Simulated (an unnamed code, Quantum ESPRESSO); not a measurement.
## GdTl (Pm-3m): what goes wrong in a phonon run

Aim: a sound run on GdTl (Pm-3m), then inputs with one fault each.

Program: Quantum ESPRESSO 7.5. Level of theory: DFT PBEsol, scalar-relativistic, plane waves, PseudoDojo norm-conserving, 4f in core pseudopotentials. Results are calculated unless marked as measured.

Most raw output is cut from this account.

### Step 1. The starting structure

It takes space group Pm-3m (No. 221, cubic). The conventional cell has a = 3.757 Å, b = 3.757 Å, c = 3.757 Å, α = 90.00°, β = 90.00°, γ = 90.00°. Nearest to Gd lie 8 Tl at 3.25 Å. Nearest to Tl lie 8 Gd at 3.25 Å. Farther neighbours are not listed.

### Step 2. Self-consistent run for the response

The response is built on this ground state, so it is converged far tighter than an energy would need. Occupations are smeared.

The input, scf.in:

```
 &control
    calculation='scf',
    prefix='x',
    outdir='./tmp',
    pseudo_dir='./pseudo',
    tprnfor=.true.,
    tstress=.true.,
 /
 &system
    ibrav=1,
    celldm(1)=7.09905158,
    nat=2,
    ntyp=2,
    ecutwfc=54.0,
    input_dft='pbesol',
    occupations='smearing',
    smearing='mv',
    degauss=0.02,
 /
 &electrons
    conv_thr=1.0d-12,
    mixing_beta=0.7,
    electron_maxstep=100,
 /
ATOMIC_SPECIES
 Gd    157.2500  Gd.upf
 Tl    204.3800  Tl.upf
ATOMIC_POSITIONS crystal
 Gd     0.000000000   0.000000000   0.000000000
 Tl     0.500000000   0.500000000   0.500000000
K_POINTS automatic
 8 8 8 0 0 0
```

The run is started by

```sh
$ OMP_NUM_THREADS=1 mpirun -n 4 pw.x -nk 4 -in scf.in > scf.out
```

The job ended after 8.4 s (4 MPI ranks of Arm Neoverse V2, shared host).

This step gave:

```yaml
volume_per_atom: 26.51 Å³
pressure: -0.04300 GPa
gap_on_the_k_mesh: 0 eV
```

The cell stands at -0.043 GPa, close enough for phonons.

### Step 3. Zone-centre response

At q = 0 one unit cell holds all displacements; symmetry groups them into irreducible representations that are solved one by one. With smeared occupations no response to a homogeneous field can be asked.

The input, ph.in:

```
phonons
 &inputph
    prefix='x',
    outdir='./tmp',
    fildyn='g.dyn',
    tr2_ph=1.0d-18,
    alpha_mix(1)=0.4,
    nmix_ph=8,
 /
0.000000000 0.000000000 0.000000000
```

The run is started by

```sh
$ OMP_NUM_THREADS=1 mpirun -n 4 ph.x -nk 4 -in ph.in > ph.out
```

Wall time 95 s (4 MPI ranks).

Numbers from this step:

```
largest acoustic frequency at the zone centre before the sum rule : -4.71 cm⁻¹
highest optical zone-centre mode (no LO-TO term)                  : 84.35 cm⁻¹
lowest optical zone-centre mode                                   : 84.35 cm⁻¹
```

The acoustic modes at Γ come out as far as 4.7 cm⁻¹ from zero, where they should vanish, a small numerical error.

### Step 4. Zone-centre response: no wavevector line

It starts from a fresh copy of the ground state of step 2.

The input, ph.in:

```
phonons
 &inputph
    prefix='x',
    outdir='./tmp',
    fildyn='b.dyn',
    tr2_ph=1.0d-18,
    alpha_mix(1)=0.4,
    nmix_ph=8,
 /
```

Elapsed: 0.75 s, on 4 MPI ranks.

The program refused the input: “Error in routine phq_readin (1): reading xq”.

The fault: no wavevector line.

Without ldisp the wavevector has to follow the namelist.

### Step 5. Summary of results

| Quantity | Value |
| --- | --- |
| No wavevector line (ph.x) | refused: Error in routine phq_readin (1): reading xq |

What this shows: An error message ends the chain for no wavevector line.

[Host names and launcher messages were left out of these logs when they were recorded.]

[Logs are printed without paths, hosts, clocks, repeated set-up lines and the standing remarks that a program may print on its own settings, such as how far it seeks lower states.]

[Hosts, paths, dates, database ids (printed as entryN), source tags and the programs' standing remarks are cut or masked in the printed files.]
